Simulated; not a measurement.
# NiH2S2 (model structure) sheet: optical absorption, part 2 of 2

Wanted: the polarisability per area and the absorbance of a NiH2S2 (model structure) sheet. The structure is a model built here, which may or may not match a known phase.

DFT, PBE, plane-wave PAW, default files, scalar-relativistic, independent-particle optical response without local fields.

So far: Starting point; Relaxation.

### 3. Ground state and bands

The self-consistent density comes first; it also tells whether there is a gap, which decides the occupations and the need for a Drude term.

This step: DFT, PBE, plane-wave PAW, default files, scalar-relativistic, ground state.

The cell differs from the one that the last finished run ended in (c 33.557 → 19.980 Å).

input.yaml

```yaml
crystal:
  lattice:
    - [3.687358578, 0.0005304817, 0.0]
    - [1.8433307601, 3.1935474434, 0.0]
    - [0.0, 0.0, 19.98]
  atoms:
    - { symbol: Ni, position: [0.3281417567, 0.3403176433, 0.5], spin: 1.0 }
    - { symbol: S, position: [-0.0051975298, 0.0069946656, 0.5566162145] }
    - { symbol: S, position: [0.6614647344, 0.6736569298, 0.4433837855] }
    - { symbol: H, position: [0.9947836719, 0.0070370333, 0.6246400033] }
    - { symbol: H, position: [0.6614223667, 0.6736757281, 0.3753599967] }
magnetization:
  spin_polarized: true
kpoints:
  mp_grid: { grid: [8, 8, 1] }
  band_path:
    path:
      - [0.0, 0.0, 0.0]
      - [0.33332665, -0.33332665, 0.0]
      - [0.66667335, 0.33332665, 0.0]
      - [0.5, 0.5, 0.0]
      - [0.0, 0.0, 0.0]
    npoints: 15
scf:
  occupations: { method: fermi_dirac, width: 0.05 }
  n_extra_bands: 10
hamiltonian:
  xc: pbe
  pseudopotentials: { kind: paw }
output:
  forces: true
  stress: true
  populations: true
  write_bands: true
```

Run with:

```sh
$ dft run input.yaml --threads 4 --pin off --max-ram 8192MiB --backend cpu --events-out ev --progress --plain --runs-dir out
```

Numbers of over 12 decimals in the logs are rounded to 6 here.

The program printed:

```text
[...]
Crystal: 5 atoms, lattice volume = 235.260 Å³
Basis set: ecut = 420 eV, 4603 PW (Γ), exchange–correlation on 50×50×270 points (8 copies of the dense FFT grid, shifted against one another)
Bands: 26, of which v1, the nominal top of the filled ones, is band 16 counted from 1 (15 counted from 0)
Symmetry: 2 space group operations
[...]
k-points: 21 of 64 (time reversal used)
[...]
Starting moments: Σ|m| = 1 μB on 1 of 5 sites
[...]
SCF iter   1: F=—  HF=-7675.403770 eV  |F-HF|=—  |Δ(HF+E_count)|=         —  Δρ=2.88e-2 (↑2.75e-2 ↓2.88e-2)  dr2=1.80e0  dr2_m=1.12e0  M=1.955 μB ∫|m|=1.969 μB  β_m=0.30  ethr=3.10e-3  ⟨swp⟩=9.1  Hψ=6714  notcnv=0  defer=13
[...]
SCF iter  11: F=-7676.014052 eV  HF=-7676.014052 eV  |F-HF|=1.10e-9  |Δ(HF+E_count)|=   1.13e-8  Δρ=8.20e-7 (↑8.20e-7 ↓7.46e-7)  dr2=2.20e-9  dr2_m=6.08e-10  M=1.971 μB ∫|m|=2.046 μB  ethr=8.28e-11  ⟨swp⟩=10.5  Hψ=5657  notcnv=0
SCF 1 converged in 11 iterations: F = -7676.014052 eV  dr2 = 2.20e-9
[...]
NSCF: frozen V_eff on 61 k-points
SCF converged after 11 iterations
Magnetization: 1.9708 μB (16.9854 up, 15.0146 down)
Absolute magnetization: 2.0456 μB (∫|ρ↑−ρ↓|, with the PAW one-centre terms)
[...]
Per-site moments (μB) at R_I (Å): [(1.310415, 0.994419), (0.059349, 0.560635), (0.059349, 0.560635), (0.00591576, 0.560635), (0.00591576, 0.560635)]
Free energy (F): -7676.014052 eV
[...]
Internal energy: -7676.007942 eV  (E = F + TS)
E sigma→0 (E₀):  -7676.010997 eV
Entropy (-TS):   -0.006109 eV (-1.222 meV/atom)
Fermi energy:    -0.519631 eV
[...]
--- Forces (eV/Å), atoms counted from 1 ---
  atom   1  Ni    -0.00005909     0.00010231     0.00000000
  atom   2  S      0.00009021     0.00003933    -0.00529066
  atom   3  S     -0.00007915    -0.00005848     0.00529066
  atom   4  H     -0.00006588    -0.00009323     0.00559077
  atom   5  H      0.00011368     0.00001047    -0.00559077
  max |Σ_I F_I| component: 3.98e-7 eV/Å
--- Stress (GPa, compression-positive) ---
       -0.016544      -0.000424      -0.000175
       -0.000424      -0.016055      -0.000101
       -0.000175      -0.000101       0.010716
  P = ⅓ Tr σ = -0.0073 GPa (-0.073 kbar)
--- Band table (eV; the first three rows and the last of 42) ---
  k-point 0 ↑: bands = [... 12 lower, -3.0148, -2.0270, -2.0268, -0.6343, -0.6343, 1.4049, 1.9293, 2.4668, ... 6 higher]
  k-point 1 ↑: bands = [... 12 lower, -3.0734, -2.4225, -2.1143, -1.1100, -0.6846, 1.6903, 2.1096, 3.0991, ... 6 higher]
  k-point 2 ↑: bands = [... 12 lower, -3.1549, -2.7313, -2.4257, -1.8573, -0.7110, 2.2501, 2.5608, 3.6478, ... 6 higher]
  k-point 20 ↓: bands = [... 12 lower, -2.4952, -2.2111, -2.1832, -0.3590, 0.6398, 3.1954, 3.2958, 3.7882, ... 6 higher]
--- Löwdin populations: 5 sites ---
  site symbol       q [e]    m [muB]
     0     Ni     17.2234     1.2247
     1      S      6.3456     0.3676
     2      S      6.3456     0.3676
     3      H      0.8712     0.0068
     4      H      0.8712     0.0068
  spilling = 0.010720 (of n_electrons = 32.000000)
```

Wall time 13 s (4 threads of Intel Xeon Platinum 8259CL at 2.50GHz (Skylake/Cascade Lake), shared host); peak memory 0.77 GiB; 50 s of CPU time.

Numbers from this step:

* free energy: -7676.0141 eV
* Fermi energy: -0.5196 eV
* gap by band count: 0.2348 eV
* magnetization: 1.971 μB
* absolute magnetization: 2.046 μB
* site moments: 1.310, 0.05935, 0.05935, 0.005916, 0.005916 μB
* electrons: 32
* symmetry operations: 2
* gap on the path: 0.2304 eV

There is a gap, 0.23 eV on the path, so no carriers' term is needed. The cell is left with forces up to 0.01 eV/Å after its relaxation.

Both spins together. Electronic bands along the path, in eV, zero at the Fermi level; v1 is the highest filled band, c1 the lowest empty one:

```csv
point,v4,v3,v2,v1,c1,c2,c3,c4
Γ,-1.16,-1.16,-0.12,-0.12,1.18,1.18,1.93,2.05
0.53 of the way,-1.59,-1.33,-0.96,-0.84,0.47,0.57,3.18,3.30
X,-1.58,-1.58,-1.31,-1.31,0.32,0.32,4.11,4.11
0.47 of the way,-1.76,-1.69,-1.66,-0.15,0.16,1.15,3.55,3.57
A1,-1.58,-1.58,-1.31,-1.31,0.32,0.32,4.11,4.11
0.53 of the way,-1.65,-1.60,-1.55,-0.68,0.24,0.71,3.80,3.97
Y,-1.76,-1.69,-1.66,-0.14,0.16,1.16,3.54,3.56
0.53 of the way,-1.48,-1.25,-1.25,-0.19,0.25,1.10,2.69,2.82
Γ,-1.16,-1.16,-0.12,-0.12,1.18,1.18,1.93,2.05
```

### 4. Spectrum

The spectrum is a sum over vertical transitions between filled and empty bands at the fixed density, so many empty bands are needed.

This step: DFT, PBE, plane-wave PAW, default files, scalar-relativistic, independent-particle optical response without local fields.

input.yaml, the sections that differ from step 3:

```yaml
kpoints:
  mp_grid: { grid: [8, 8, 1] }
scf:
  occupations: { method: gaussian, width: 0.02 }
output:
  optics:
    e_range: [0, 20]
    de: 0.05
    sigma: 0.05
    nscf_kmesh: { grid: [12, 12, 1] }
    bands: { spectra_wanted_up_to: 20 }
# crystal, magnetization, hamiltonian: as in step 3
```

The program printed:

```text
[...]
Crystal: 5 atoms, lattice volume = 235.260 Å³
Basis set: ecut = 420 eV, 4603 PW (Γ)
Bands: 22, of which v1, the nominal top of the filled ones, is band 16 counted from 1 (15 counted from 0)
Symmetry: 2 space group operations
[...]
k-points: 21 of 64 (time reversal used)
[...]
Starting moments: Σ|m| = 1 μB on 1 of 5 sites
[...]
SCF iter   1: F=—  HF=-7675.409315 eV  |F-HF|=—  |Δ(HF+E_count)|=         —  Δρ=2.95e-2 (↑2.85e-2 ↓2.95e-2)  dr2=1.81e0  dr2_m=1.22e0  M=2.000 μB ∫|m|=2.014 μB  β_m=0.30  ethr=3.10e-3  ⟨swp⟩=9.1  Hψ=5714  notcnv=0
[...]
SCF iter  15: F=-7676.012752 eV  HF=-7676.012752 eV  |F-HF|=2.73e-12  |Δ(HF+E_count)|=  4.55e-12  Δρ=8.65e-9 (↑8.65e-9 ↓6.82e-9)  dr2=3.73e-13  dr2_m=2.83e-14  M=2.000 μB ∫|m|=2.076 μB  ethr=1.00e-12  ⟨swp⟩=9.4  Hψ=4147  notcnv=0
SCF 1 converged in 15 iterations: F = -7676.012752 eV  dr2 = 3.73e-13
[...]
output.optics: what the bands over the 97 summed would add to eps1, eps2 and the energy-loss function is held between a lower and an upper bound (7 Lanczos steps). eps1, eps2 and their loss function (loss_summed_bands) are given on every row as the summed bands alone make them. Along an axis, on a row where the two bounds hold the loss function to about 1 % of the greater of itself and 0.5 % of |1/eps|, its cell (loss_completed) is given, with the completed eps1 and eps2 that it is formed of (a cell that is left empty reads nan in the table and null in the record). The two bounds hold it so along every axis on all 401 rows up to 20.000 eV. [rest of the remark cut]
SCF converged after 15 iterations
Magnetization: 2.0000 μB (17.0000 up, 15.0000 down)
Absolute magnetization: 2.0755 μB (∫|ρ↑−ρ↓|, with the PAW one-centre terms)
[...]
Per-site moments (μB) at R_I (Å): [(1.325141, 0.994419), (0.060655, 0.560635), (0.060655, 0.560635), (0.00603131, 0.560635), (0.00603131, 0.560635)]
Free energy (F): -7676.012752 eV
[...]
Internal energy: -7676.012752 eV  (E = F + TS)
E sigma→0 (E₀):  -7676.012752 eV
Fermi energy:    -0.522623 eV
[...]
--- Band table (eV; the first three rows and the last of 42) ---
  k-point 0 ↑: bands = [... 12 lower, -3.0332, -2.0261, -2.0259, -0.6453, -0.6452, 1.4069, 1.9326, 2.4687, ... 2 higher]
  k-point 1 ↑: bands = [... 12 lower, -3.0910, -2.4290, -2.1175, -1.1210, -0.6944, 1.6923, 2.1129, 3.0974, ... 2 higher]
  k-point 2 ↑: bands = [... 12 lower, -3.1728, -2.7475, -2.4359, -1.8711, -0.7194, 2.2520, 2.5631, 3.6452, ... 2 higher]
  k-point 20 ↓: bands = [... 12 lower, -2.5040, -2.2214, -2.1933, -0.3581, 0.6448, 3.2000, 3.2981, 3.7913, ... 2 higher]
```

It took 94 s on 4 threads; peak memory 2.3 GiB.

Read-outs, printed or worked out from the files:

```
magnetization                                         : 2 μB
absolute magnetization                                : 2.076 μB
site moments                                          : 1.325, 0.06065, 0.06065, 0.006031, 0.006031 μB
static polarisability along x                         : 3.092 Å
onset (0.5 % absorbance, or the direct gap if higher) : 1.498 eV
strongest absorbance peak                             : 6.897 eV
peak absorbance                                       : 16.07 %
least direct gap on the mesh                          : 1.498 eV
bands summed                                          : 97
spectra valid up to                                   : 26.16 eV
program's estimate of the k-sum error in Im epsilon   : 0.05 %
electrons in the f-sum                                : 16.36
```

The absorbance of the free sheet, E ∥ x or y has structure finer than the step of the table below, so its rows give means over 1 eV, whole bins alone (the curve runs from 0 to 20 eV). Peaks (eV: height): 3.2: 13.1, 6.9: 16.1, 7.9: 13.2, 9.4: 12.2, 10.6: 12.8, 13.1: 8.39, 14.1: 8.44.

The absorbance of the free sheet, E ∥ x or y by photon energy; means over each step:

```csv
photon energy (eV),"absorbance of the free sheet, E ∥ x or y (%)"
1,0.0389
2,2.64
3,5.32
4,5.50
5,2.27
6,6.64
7,13.4
8,10.8
9,9.23
10,10.2
11,10.1
12,7.59
13,7.50
14,7.55
15,6.08
16,3.63
17,3.27
18,2.91
19,2.30
```

The Im polarisability per area, E ∥ x or y has structure finer than the step of the table below, so its rows give means over 0.5 eV, whole bins alone (the curve runs from 0 to 20 eV). Peaks (eV: height): 1.70: 2.80, 2.30: 3.50, 3.20: 7.47, 6.90: 4.40.

The Im polarisability per area, E ∥ x or y by photon energy; means over each step:

| photon energy (eV) | Im polarisability per area, E ∥ x or y (Å) |
| --- | --- |
| 1.0 | 0 |
| 1.5 | 1.21 |
| 2.0 | 2.02 |
| 2.5 | 1.91 |
| 3.0 | 3.19 |
| 3.5 | 3.37 |
| 4.0 | 2.10 |
| 4.5 | 1.54 |
| 5.0 | 0.608 |
| 5.5 | 0.913 |
| 6.0 | 1.62 |
| 6.5 | 3.07 |
| 7.0 | 3.88 |
| 7.5 | 2.93 |
| 8.0 | 2.58 |
| 8.5 | 1.81 |
| 9.0 | 1.55 |
| 9.5 | 2.05 |
| 10.0 | 1.75 |
| 10.5 | 1.91 |
| 11.0 | 1.60 |
| 11.5 | 1.28 |
| 12.0 | 1.00 |
| 12.5 | 0.993 |
| 13.0 | 0.986 |
| 13.5 | 0.926 |
| 14.0 | 0.938 |
| 14.5 | 0.869 |
| 15.0 | 0.669 |
| 15.5 | 0.494 |
| 16.0 | 0.372 |
| 16.5 | 0.337 |
| 17.0 | 0.288 |
| 17.5 | 0.309 |
| 18.0 | 0.274 |
| 18.5 | 0.192 |
| 19.0 | 0.202 |
| 19.5 | 0.181 |

The Re polarisability per area, E ∥ x or y by photon energy:

photon energy (eV), Re polarisability per area, E ∥ x or y (Å) and a bar from the least value:
```
      0.0       3.09 ##################
      0.5       3.18 ###################
      1.0       3.51 ####################
      1.5       5.70 ##############################
      2.0       3.75 #####################
      2.5       2.33 ###############
      3.0       4.36 ########################
      3.5       0.79 ########
      4.0       1.18 ##########
      4.5      -0.01 ####
      5.0       1.11 #########
      5.5       2.11 ##############
      6.0       2.33 ###############
      6.5       1.84 #############
      7.0       0.75 ########
      7.5      -0.32 ###
      8.0      -0.79 #
      8.5      -0.25 ###
      9.0      -0.16 ####
      9.5      -0.46 ##
     10.0      -0.34 ###
     10.5      -0.15 ####
     11.0      -0.98 
     11.5      -0.72 #
     12.0      -0.96 
     12.5      -0.71 #
     13.0      -0.53 ##
     13.5      -0.74 #
     14.0      -0.68 #
     14.5      -0.87 #
     15.0      -0.91 
     15.5      -0.93 
     16.0      -0.79 #
     16.5      -0.62 ##
     17.0      -0.60 ##
     17.5      -0.57 ##
     18.0      -0.61 ##
     18.5      -0.54 ##
     19.0      -0.48 ##
     19.5      -0.47 ##
     20.0      -0.41 ###
```

### 5. Outcome

- gap on the path: 0.230 eV
- static polarisability along x: 3.09 Å
- onset (0.5 % absorbance, or the direct gap if higher): 1.50 eV
- strongest absorbance peak: 6.90 eV
- peak absorbance: 16.1 %

What this shows: At this level (PBE, independent particles) the NiH2S2 sheet has a static in-plane polarisability of 3.09 Å and absorbs 4.7 % of green light at normal incidence. In the base run the highest peak of the absorbance is 16.1 % of normally incident light, at 6.90 eV (E ∥ x, up to 20 eV). Excitons and phonon-assisted transitions are missing, and so are local fields; PBE gaps are as a rule too small, which pulls the onset down and the polarisability up. In the base run ε includes the program's bounded estimate of what the bands above those summed add. The magnetic state comes from one start and need not be the lowest. In the base run the cell is 20.0 Å high, and the in-plane polarisability is (ε − 1) times that height over 4π; a run in another cell uses its own height.

[Logs are printed without paths, hosts, clocks, repeated set-up lines and the standing remarks that a program may print on its own settings, such as how far it seeks lower states.]

[Hosts, paths, dates, database ids (printed as entryN), source tags and the programs' standing remarks are cut or masked in the printed files.]
